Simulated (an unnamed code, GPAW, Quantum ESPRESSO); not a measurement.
# Monolayer T-Tl2O: surface electronic structure, part 3 of 7

Wanted: the bands by layer, the work function or ionisation potential, and valence spectra of monolayer T-Tl2O. Spin–orbit coupling is left out of the bands unless a step names it.

unnamed code, Quantum ESPRESSO 7.5 and GPAW 26.7.0; DFT, LDA, plane-wave PAW, default files, scalar-relativistic (the session's first sound run).

So far, gap on the k-mesh (eV): step 2 (the crystal that the slab is cut from) 0.579.

## Step 4: Layer-resolved bands, DOS and potential (continued)

Peaks of A(k,E) at the labelled points: for each region the eleven nearest the zero at most, each over 6 % of that point's highest, and the highest may be left out; weight and spread sum the levels within three half widths or 0.3 eV, so near peaks share levels. Peaks of the spectral function, the first 40 of 99 rows:

| point | weight on | E (eV) | A (1/eV) | weight near the peak | rms spread of levels (eV) |
| --- | --- | --- | --- | --- | --- |
| (½,0) | total | -5.7 | 2.138 | 1 | 0 |
| (½,0) | total | -3.38 | 2.267 | 1 | 0 |
| (½,0) | total | -2.72 | 2.31 | 1 | 0 |
| (½,0) | total | -1.88 | 2.231 | 1 | 0 |
| (½,0) | total | -0.04 | 2.299 | 1 | 0 |
| (½,0) | total | 0.5 | 2.295 | 1 | 0 |
| (½,0) | total | 2.88 | 2.144 | 1 | 0 |
| (½,0) | top | -5.7 | 0.361 | 0.168 | 0 |
| (½,0) | top | -3.38 | 0.414 | 0.174 | 0 |
| (½,0) | top | -2.72 | 0.814 | 0.372 | 0 |
| (½,0) | top | -1.9 | 0.134 | 0.046 | 0 |
| (½,0) | top | -0.04 | 0.722 | 0.311 | 0 |
| (½,0) | top | 0.5 | 0.859 | 0.381 | 0 |
| (½,0) | top | 2.88 | 0.661 | 0.308 | 0 |
| (½,0) | middle | -5.7 | 0.998 | 0.468 | 0 |
| (½,0) | middle | -3.38 | 0.885 | 0.402 | 0 |
| (½,0) | middle | -2.72 | 0.269 | 0.079 | 0 |
| (½,0) | middle | -1.88 | 1.753 | 0.818 | 0 |
| (½,0) | middle | -0.04 | 0.731 | 0.332 | 0 |
| (½,0) | middle | 0.5 | 0.247 | 0.088 | 0 |
| (½,0) | middle | 2.88 | 0.616 | 0.288 | 0 |
| Γ | total | -7.16 | 2.157 | 1 | 0 |
| Γ | total | -5.98 | 2.161 | 1 | 0 |
| Γ | total | -1.34 | 5.332 | 3 | 0.074 |
| Γ | total | 1.48 | 2.157 | 1 | 0 |
| Γ | total | 4.06 | 2.215 | 1 | 0 |
| Γ | top | -7.16 | 0.63 | 0.292 | 0 |
| Γ | top | -5.98 | 0.754 | 0.351 | 0 |
| Γ | top | -1.2 | 0.491 | 0.257 | 0.064 |
| Γ | top | 1.48 | 0.594 | 0.277 | 0 |
| Γ | top | 4.06 | 0.756 | 0.35 | 0 |
| Γ | middle | -7.16 | 0.342 | 0.157 | 0 |
| Γ | middle | -5.98 | 0.344 | 0.157 | 0 |
| Γ | middle | -1.34 | 4.161 | 2.185 | 0.063 |
| Γ | middle | 1.48 | 0.641 | 0.295 | 0 |
| Γ | middle | 4.06 | 0.273 | 0.125 | 0 |
| (0,½) | total | -5.7 | 2.138 | 1 | 0 |
| (0,½) | total | -3.38 | 2.267 | 1 | 0 |
| (0,½) | total | -2.72 | 2.309 | 1 | 0 |
| (0,½) | total | -1.88 | 2.231 | 1 | 0 |

The DOS has structure finer than the step of the table below, so its rows give means over 1 eV, whole bins alone (the curve runs from -18.9 to 7.39 eV). Peaks (eV: height): total -16.7: 5.21, -9.9: 29.5, -5.7: 4.83, 5.8: 4.53; Tl 5d -9.9: 29.1; O 2p -5.6: 1.27, -2.8: 1.08, -1.7: 2.68, -0.8: 2.22; Tl 6s -5.7: 2.33, -4.1: 0.685, -0.7: 0.853, 4.3: 0.532; Tl 6p 3.1: 1.71, 4.3: 1.89, 5.7: 2.77, 6.8: 1.94.

DOS against E, zero at the valence-band maximum; means over each step; values in states/eV/cell:

| E (eV) | total | Tl 5d | O 2p | Tl 6s | Tl 6p | O 2s |
| --- | --- | --- | --- | --- | --- | --- |
| -18 | 0 | 0 | 0 | 0 | 0 | 7.6e-6 |
| -17 | 1.98 | 0.0819 | 7.3e-5 | 0.0547 | 0.284 | 1.56 |
| -16 | 0.0186 | 0.00111 | 0 | 1.3e-4 | 0.00195 | 0.0154 |
| -15 | 0 | 0 | 0 | 0 | 0 | 0 |
| -14 | 0 | 0 | 0 | 0 | 0 | 0 |
| -13 | 0 | 0 | 0 | 0 | 0 | 0 |
| -12 | 0 | 0 | 0 | 0 | 0 | 0 |
| -11 | 1.83 | 1.76 | 0.0344 | 0.0253 | 0.0134 | 6.6e-4 |
| -10 | 18.0 | 17.6 | 0.179 | 0.0534 | 0.0971 | 0.0580 |
| -9 | 0.137 | 0.130 | 1.2e-4 | 1.9e-5 | 2.3e-4 | 0.00645 |
| -8 | 0 | 0 | 0 | 8.3e-6 | 0 | 0 |
| -7 | 0.321 | 0.0286 | 0.0628 | 0.182 | 0.0468 | 0 |
| -6 | 1.92 | 0.0940 | 0.426 | 0.963 | 0.307 | 0.119 |
| -5 | 0.977 | 0.0448 | 0.313 | 0.425 | 0.177 | 0.0145 |
| -4 | 0.704 | 0.0231 | 0.257 | 0.310 | 0.108 | 0.00218 |
| -3 | 0.826 | 0.0317 | 0.481 | 0.143 | 0.159 | 0.00273 |
| -2 | 2.22 | 0.0618 | 1.57 | 0.210 | 0.356 | 0.00566 |
| -1 | 2.52 | 0.0437 | 1.37 | 0.540 | 0.535 | 0.00881 |
| 0 | 0.531 | 0.00283 | 0.169 | 0.205 | 0.144 | 0.00572 |
| 1 | 0.279 | 0.00179 | 0.0170 | 0.0249 | 0.207 | 0.0206 |
| 2 | 0.643 | 0.00436 | 0.0404 | 0.0715 | 0.462 | 0.0460 |
| 3 | 1.60 | 0.0175 | 0.259 | 0.134 | 1.10 | 0.0435 |
| 4 | 1.60 | 0.00684 | 0.147 | 0.276 | 1.03 | 0.0299 |
| 5 | 1.54 | 0.00728 | 0.139 | 0.100 | 0.960 | 0.0183 |
| 6 | 2.88 | 0.00763 | 0.172 | 0.106 | 1.61 | 0.0117 |

Sums over each group's atoms; a table of it gives point samples, which can step over narrow peaks. Table of DOS of the group by E, zero at the valence-band maximum; 7 of 8 lines; values in states/eV:

| E (eV) | layer 3: Tl 5d | layer 1: Tl 5d | layer 2: O 2p | layer 3: Tl 6s | layer 1: Tl 6s | layer 1: Tl 6p | layer 3: Tl 6p |
| --- | --- | --- | --- | --- | --- | --- | --- |
| -12 | 0 | 0 | 0 | 0 | 0 | 0 | 0 |
| -10 | 11.4 | 11.4 | 0.148 | 0.0183 | 0.0183 | 0.0573 | 0.0573 |
| -8 | 0 | 0 | 0 | 0 | 0 | 0 | 0 |
| -6 | 0.0223 | 0.0223 | 0.162 | 0.334 | 0.334 | 0.0883 | 0.0883 |
| -4 | 0.0152 | 0.0152 | 0.331 | 0.202 | 0.202 | 0.0489 | 0.0489 |
| -2 | 0.0326 | 0.0326 | 1.66 | 0.117 | 0.117 | 0.232 | 0.232 |
| 0 | 1.0e-3 | 1.0e-3 | 0.163 | 0.114 | 0.114 | 0.0464 | 0.0464 |
| 2 | 0.00375 | 0.00375 | 0.0476 | 0.0470 | 0.0470 | 0.318 | 0.318 |
| 4 | 0.00241 | 0.00241 | 0.137 | 0.0783 | 0.0783 | 0.349 | 0.349 |
| 6 | 0.00255 | 0.00255 | 0.119 | 0.0410 | 0.0410 | 0.496 | 0.496 |

This run's widths, added to any smearing of the DOS itself: Gaussian 0.45 eV, Lorentzian 0.05 eV. Intensity against binding energy, zero at the valence-band maximum; values in % of the maximum within 13 eV:

| binding energy (eV) | 21.2 eV | 60 eV | 1486.7 eV | 2150 eV | 5414.7 eV |
| --- | --- | --- | --- | --- | --- |
| -1 | 0.300 | 0.0202 | 0.0109 | 0.0109 | 0.0133 |
| 0 | 10.1 | 0.427 | 0.224 | 0.236 | 0.402 |
| 1 | 64.6 | 2.96 | 0.861 | 0.864 | 1.31 |
| 2 | 75.2 | 3.68 | 0.752 | 0.712 | 0.904 |
| 3 | 26.5 | 1.36 | 0.376 | 0.367 | 0.462 |
| 4 | 14.6 | 0.755 | 0.428 | 0.443 | 0.674 |
| 5 | 16.0 | 0.866 | 0.588 | 0.608 | 0.903 |
| 6 | 18.1 | 1.14 | 1.18 | 1.20 | 1.74 |
| 7 | 4.73 | 0.438 | 0.434 | 0.448 | 0.603 |
| 8 | 0.131 | 0.199 | 0.197 | 0.197 | 0.200 |
| 9 | - | 1.16 | 1.17 | 1.16 | 1.16 |
| 10 | - | 99.4 | 99.3 | 99.3 | 99.4 |
| 11 | - | 4.35 | 4.34 | 4.34 | 4.35 |
| 12 | - | 0.236 | 0.236 | 0.236 | 0.236 |
| 13 | - | 0.0966 | 0.0965 | 0.0962 | 0.0962 |
| 14 | - | 0.0541 | 0.0546 | 0.0540 | 0.0537 |
| 15 | - | 0.0379 | 0.0399 | 0.0384 | 0.0373 |
| 16 | - | 0.0662 | 0.0850 | 0.0724 | 0.0614 |
| 17 | - | 2.12 | 3.13 | 2.50 | 1.97 |
| 18 | - | 0.0255 | 0.0315 | 0.0276 | 0.0245 |

Maxima picked by a test of local sharpness, so broad peaks and shoulders can be missing; peaks within 0.45 eV of a curve's cut are left out. Valence peaks, by row:

| photon energy (eV) | binding energy (eV) | height (% of the maximum within 13 eV) | main shell | its share (%) |
| --- | --- | --- | --- | --- |
| 21.2 | 5.64 | 44.07 | O 2p | 77.24 |
| 21.2 | 4.14 | 15.87 | O 2p | 84.05 |
| 21.2 | 2.79 | 33.68 | O 2p | 91.13 |
| 21.2 | 1.74 | 100 | O 2p | 93.81 |
| 21.2 | 0.8397 | 70.78 | O 2p | 87.9 |
| 60 | 9.99 | 100 | Tl 5d | 99.62 |
| 60 | 1.74 | 4.897 | O 2p | 90.16 |
| 1487 | 16.79 | 4.339 | O 2s | 80.69 |
| 1487 | 9.99 | 100 | Tl 5d | 99.85 |
| 2150 | 9.99 | 100 | Tl 5d | 99.87 |
| 5415 | 9.99 | 100 | Tl 5d | 99.84 |

From the valence-band maximum. The planar mean, electrostatic potential by z:

| z (Å) | planar mean, electrostatic potential (eV) |
| --- | --- |
| 0.0 | 5.10 |
| 0.5 | 5.10 |
| 1.0 | 5.10 |
| 1.5 | 5.10 |
| 2.0 | 5.10 |
| 2.5 | 5.10 |
| 3.0 | 5.10 |
| 3.5 | 5.10 |
| 4.0 | 5.09 |
| 4.5 | 5.08 |
| 5.0 | 5.04 |
| 5.5 | 4.85 |
| 6.0 | 4.08 |
| 6.5 | 1.01 |
| 7.0 | -8.11 |
| 7.5 | -11.9 |
| 8.0 | -7.46 |
| 8.5 | -0.949 |
| 9.0 | -2.68 |
| 9.5 | -0.988 |
| 10.0 | -7.11 |
| 10.5 | -11.8 |
| 11.0 | -8.45 |
| 11.5 | 0.701 |
| 12.0 | 4.03 |
| 12.5 | 4.83 |
| 13.0 | 5.03 |
| 13.5 | 5.08 |
| 14.0 | 5.09 |
| 14.5 | 5.10 |
| 15.0 | 5.10 |
| 15.5 | 5.10 |
| 16.0 | 5.10 |
| 16.5 | 5.10 |
| 17.0 | 5.10 |
| 17.5 | 5.10 |

The intensity has structure finer than the step of the table below, so its rows give means over 1 eV, whole bins alone (the curve runs from -18.9 to 1.39 eV). Peaks (eV: height): O K -10.3: 13.3, -5.6: 37.5, -1.7: 99.8, -0.8: 68.8; O K, E along x -5.6: 48.9, -1.7: 143; O K, E along y -5.6: 48.9, -1.7: 143; O K, E along z -2.9: 49.6, -0.8: 161.

Shapes are the site's partial DOS without matrix elements, which overweights lines from ligand s bands. The intensity by emission energy less the core level's binding energy, zero at the valence-band maximum; means over each step; values in % of the unpolarised maximum:

| emission energy less the core level's binding energy (eV) | O K | O K, E along x | O K, E along y | O K, E along z |
| --- | --- | --- | --- | --- |
| -18 | 0.0279 | 0.0277 | 0.0277 | 0.0284 |
| -17 | 0.0357 | 0.0367 | 0.0367 | 0.0336 |
| -16 | 0.0395 | 0.0390 | 0.0390 | 0.0406 |
| -15 | 0.0487 | 0.0477 | 0.0477 | 0.0508 |
| -14 | 0.0634 | 0.0616 | 0.0616 | 0.0670 |
| -13 | 0.0908 | 0.0870 | 0.0870 | 0.0986 |
| -12 | 0.171 | 0.157 | 0.157 | 0.198 |
| -11 | 2.50 | 1.77 | 1.77 | 3.96 |
| -10 | 7.25 | 7.53 | 7.53 | 6.70 |
| -9 | 0.433 | 0.434 | 0.434 | 0.429 |
| -8 | 0.439 | 0.342 | 0.342 | 0.633 |
| -7 | 3.52 | 0.756 | 0.756 | 9.04 |
| -6 | 18.0 | 19.8 | 19.8 | 14.3 |
| -5 | 16.5 | 17.1 | 17.1 | 15.5 |
| -4 | 12.5 | 8.77 | 8.77 | 20.0 |
| -3 | 23.6 | 18.7 | 18.7 | 33.4 |
| -2 | 68.3 | 95.9 | 95.9 | 13.2 |
| -1 | 61.7 | 45.5 | 45.5 | 94.2 |
| 0 | 12.2 | 10.8 | 10.8 | 15.2 |

Sums over each group's atoms; left-over states aren't shared out by site. Site centres, by row:

| group | element | shell | occupied states | centre of occupied part (eV) | centre up to the window's top (eV) |
| --- | --- | --- | --- | --- | --- |
| layer 1 | Tl | 6s | 1.555 | -4.299 | -2.586 |
| layer 1 | Tl | 6p | 1.107 | -5 | 2.278 |
| layer 1 | Tl | 5d | 9.97 | -10.02 | -9.982 |
| layer 2 | O | 2s | 1.793 | -15.53 | -13.84 |
| layer 2 | O | 2p | 4.859 | -2.767 | -1.619 |
| layer 3 | Tl | 6s | 1.555 | -4.299 | -2.585 |
| layer 3 | Tl | 6p | 1.107 | -5 | 2.278 |
| layer 3 | Tl | 5d | 9.97 | -10.02 | -9.981 |

Shapes are the site's partial DOS without matrix elements, which overweights lines from ligand s bands. Emission peaks, by row:

| line | energy (eV) | height (%) |
| --- | --- | --- |
| O K | -10.34 | 13.28 |
| O K | -5.59 | 37.54 |
| O K | -4.14 | 15.53 |
| O K | -2.79 | 34.82 |
| O K | -1.74 | 100 |
| O K | -0.8397 | 68.86 |
| O K, E along x | -10.29 | 13.63 |
| O K, E along x | -5.59 | 49.27 |
| O K, E along x | -4.09 | 12.44 |
| O K, E along x | -1.74 | 143.7 |
| O K, E along y | -10.29 | 13.63 |
| O K, E along y | -5.59 | 49.26 |
| O K, E along y | -4.09 | 12.45 |
| O K, E along y | -1.74 | 143.7 |
| O K, E along z | -10.44 | 14.85 |
| O K, E along z | -6.44 | 14.06 |
| O K, E along z | -5.79 | 17.7 |
| O K, E along z | -4.94 | 18.82 |
| O K, E along z | -4.24 | 22.83 |
| O K, E along z | -3.69 | 21.07 |
| O K, E along z | -2.89 | 50.36 |
| O K, E along z | -0.7897 | 161 |

Table of broadened DOS, unweighted empty DOS by E, zero at the valence-band maximum; read off at these points:

E (eV), broadened DOS, unweighted empty DOS (states/eV/cell) and a bar:
```
    -0.96       0.00 
    -0.76       0.00 
    -0.56       0.00 
    -0.36       0.00 
    -0.16       0.00 
     0.04       0.01 
     0.14       0.02 
     0.34       0.06 #
     0.54       0.08 #
     0.74       0.11 #
     0.94       0.25 ##
     1.14       0.42 ####
     1.34       0.42 ####
     1.54       0.38 ####
     1.74       0.53 #####
     2.04       0.81 ########
     2.24       0.79 ########
     2.44       0.82 ########
     2.64       1.15 ###########
     2.84       1.67 ################
     3.04       1.97 ###################
     3.24       1.77 #################
     3.44       1.45 ##############
     3.64       1.39 #############
     3.84       1.38 #############
     4.14       1.58 ###############
     4.34       1.69 ################
     4.54       1.44 ##############
     4.74       1.43 ##############
     4.94       1.70 ################
     5.14       1.82 #################
     5.34       2.03 ###################
     5.54       2.65 #########################
     5.74       3.00 #############################
     6.04       2.43 #######################
     6.24       2.62 #########################
     6.44       3.06 #############################
     6.54       3.14 ##############################
     6.64       3.09 ##############################
     6.84       2.77 ###########################
```

The spectra weight each projected shell by its atomic cross section (Dirac–Hartree–Slater) and angular factor, for unpolarised light with the analyser at 60° from the beam. Broadening, on top of any smearing of the DOS itself: a Gaussian of 0.45 eV and a Lorentzian of 0.05 eV plus 0 times the binding energy (full widths), Fermi edge at 300 K. Each atom is damped by exp[−depth/(λ cos θ)], θ = 30° from the normal, λ from the universal curve. Curves are cut 10 eV under the photon energy, above any shell that the free atom's threshold puts out of reach, or at the lower edge of the window: 8.9 eV at 21.2 eV, 18.9 eV at 60 eV, 18.9 eV at 1486.7 eV, 18.9 eV at 2150 eV and 18.9 eV at 5414.7 eV. Dipole terms alone, which is rough above 3 keV; no background, satellites or final-state effects.

How the area divides among the shells (%):

| shell | 21.2 eV | 60 eV | 1486.7 eV | 2150 eV | 5414.7 eV |
| --- | --- | --- | --- | --- | --- |
| Tl 6s | 4.4 | 0.1 | 1.9 | 2.2 | 4.0 |
| Tl 6p | 8.2 | 0.2 | 0.6 | 0.7 | 1.2 |
| Tl 5d | 0.0 | 89.1 | 94.5 | 95.0 | 93.5 |
| O 2s | 0.0 | 1.6 | 2.5 | 1.9 | 1.2 |
| O 2p | 87.4 | 9.0 | 0.4 | 0.2 | 0.1 |

Cross sections used, in Mb an electron:

| shell | 21.2 eV | 60 eV | 1486.7 eV | 2150 eV | 5414.7 eV |
| --- | --- | --- | --- | --- | --- |
| Tl 6s | 0.21 | 0.017 | 4.1e-4 | 2.3e-4 | 4.6e-5 |
| Tl 6p | 0.60 | 0.036 | 1.9e-4 | 1.1e-4 | 2.0e-5 |
| Tl 5d | - | 2.0 | 0.0032 | 0.0016 | 1.7e-4 |
| O 2s | - | 0.41 | 9.4e-4 | 3.5e-4 | 2.4e-5 |
| O 2p | 2.7 | 0.89 | 6.3e-5 | 1.6e-5 | 4.6e-7 |

Regions along c: top from 10.2 to 14.5 Å, middle from 8.4 to 9.6 Å.

States with weight above 0.08 nearest the zero at (½,0) of the zone, within the window kept, -7.2 to 4.8 eV (levels that the program groups as degenerate share a row):

| E (eV) | weight, total | weight, top | weight, middle |
| --- | --- | --- | --- |
| -5.71 | 1.00 | 0.17 | 0.47 |
| -3.38 | 1.00 | 0.17 | 0.40 |
| -2.73 | 1.00 | 0.37 | 0.08 |
| -1.89 | 1.00 | 0.05 | 0.82 |
| -0.05 | 1.00 | 0.31 | 0.33 |
| 0.51 | 1.00 | 0.38 | 0.09 |
| 2.87 | 1.00 | 0.31 | 0.29 |

States with weight above 0.08 nearest the zero at Γ of the zone, within the window kept, -7.2 to 4.8 eV (levels that the program groups as degenerate share a row):

| E (eV) | weight, total | weight, top | weight, middle |
| --- | --- | --- | --- |
| -7.17 | 1.00 | 0.29 | 0.16 |
| -5.99 | 1.00 | 0.35 | 0.16 |
| -1.36 | 1.00 | 0.03 | 0.87 |
| -1.36 | 1.00 | 0.03 | 0.87 |
| -1.20 | 1.00 | 0.20 | 0.44 |
| 1.48 | 1.00 | 0.28 | 0.29 |
| 4.05 | 1.00 | 0.35 | 0.12 |

States with weight above 0.08 nearest the zero at (0,½) of the zone, within the window kept, -7.2 to 4.8 eV (levels that the program groups as degenerate share a row):

| E (eV) | weight, total | weight, top | weight, middle |
| --- | --- | --- | --- |
| -5.71 | 1.00 | 0.17 | 0.47 |
| -3.38 | 1.00 | 0.17 | 0.40 |
| -2.73 | 1.00 | 0.37 | 0.08 |
| -1.89 | 1.00 | 0.05 | 0.82 |
| -0.05 | 1.00 | 0.31 | 0.33 |
| 0.51 | 1.00 | 0.38 | 0.09 |
| 2.87 | 1.00 | 0.31 | 0.29 |

States with weight above 0.08 nearest the zero at (½,½) of the zone, within the window kept, -7.2 to 4.8 eV (levels that the program groups as degenerate share a row):

| E (eV) | weight, total | weight, top | weight, middle |
| --- | --- | --- | --- |
| -5.71 | 1.00 | 0.17 | 0.47 |
| -3.38 | 1.00 | 0.17 | 0.40 |
| -2.73 | 1.00 | 0.37 | 0.08 |
| -1.89 | 1.00 | 0.05 | 0.82 |
| -0.05 | 1.00 | 0.31 | 0.33 |
| 0.51 | 1.00 | 0.38 | 0.09 |
| 2.87 | 1.00 | 0.31 | 0.29 |

The largest force component on a free atom is 0.054 eV/Å, a little over the usual target of 0.03 eV/Å.

Measured cost: 7.7 s on 4 threads of Intel Xeon Platinum 8488C (Sapphire Rapids), shared host (unnamed code, SCF, states at listed k-points, fields at the nuclei and DOS, LDA, Tl2O, 3 atoms, k-mesh 12×12×1, cutoff 420 eV).

(Continued in part 4 of 7.)

[Logs are printed without paths, hosts, clocks, repeated set-up lines and the standing remarks that a program may print on its own settings, such as how far it seeks lower states.]

[Hosts, paths, dates, database ids (printed as entryN), source tags and the programs' standing remarks are cut or masked in the printed files.]

[Maps of the electrostatic potential energy from the unnamed code leave out the sawtooth potential of an applied field or a dipole correction, so their vacuum need not be flat; work functions include it.]
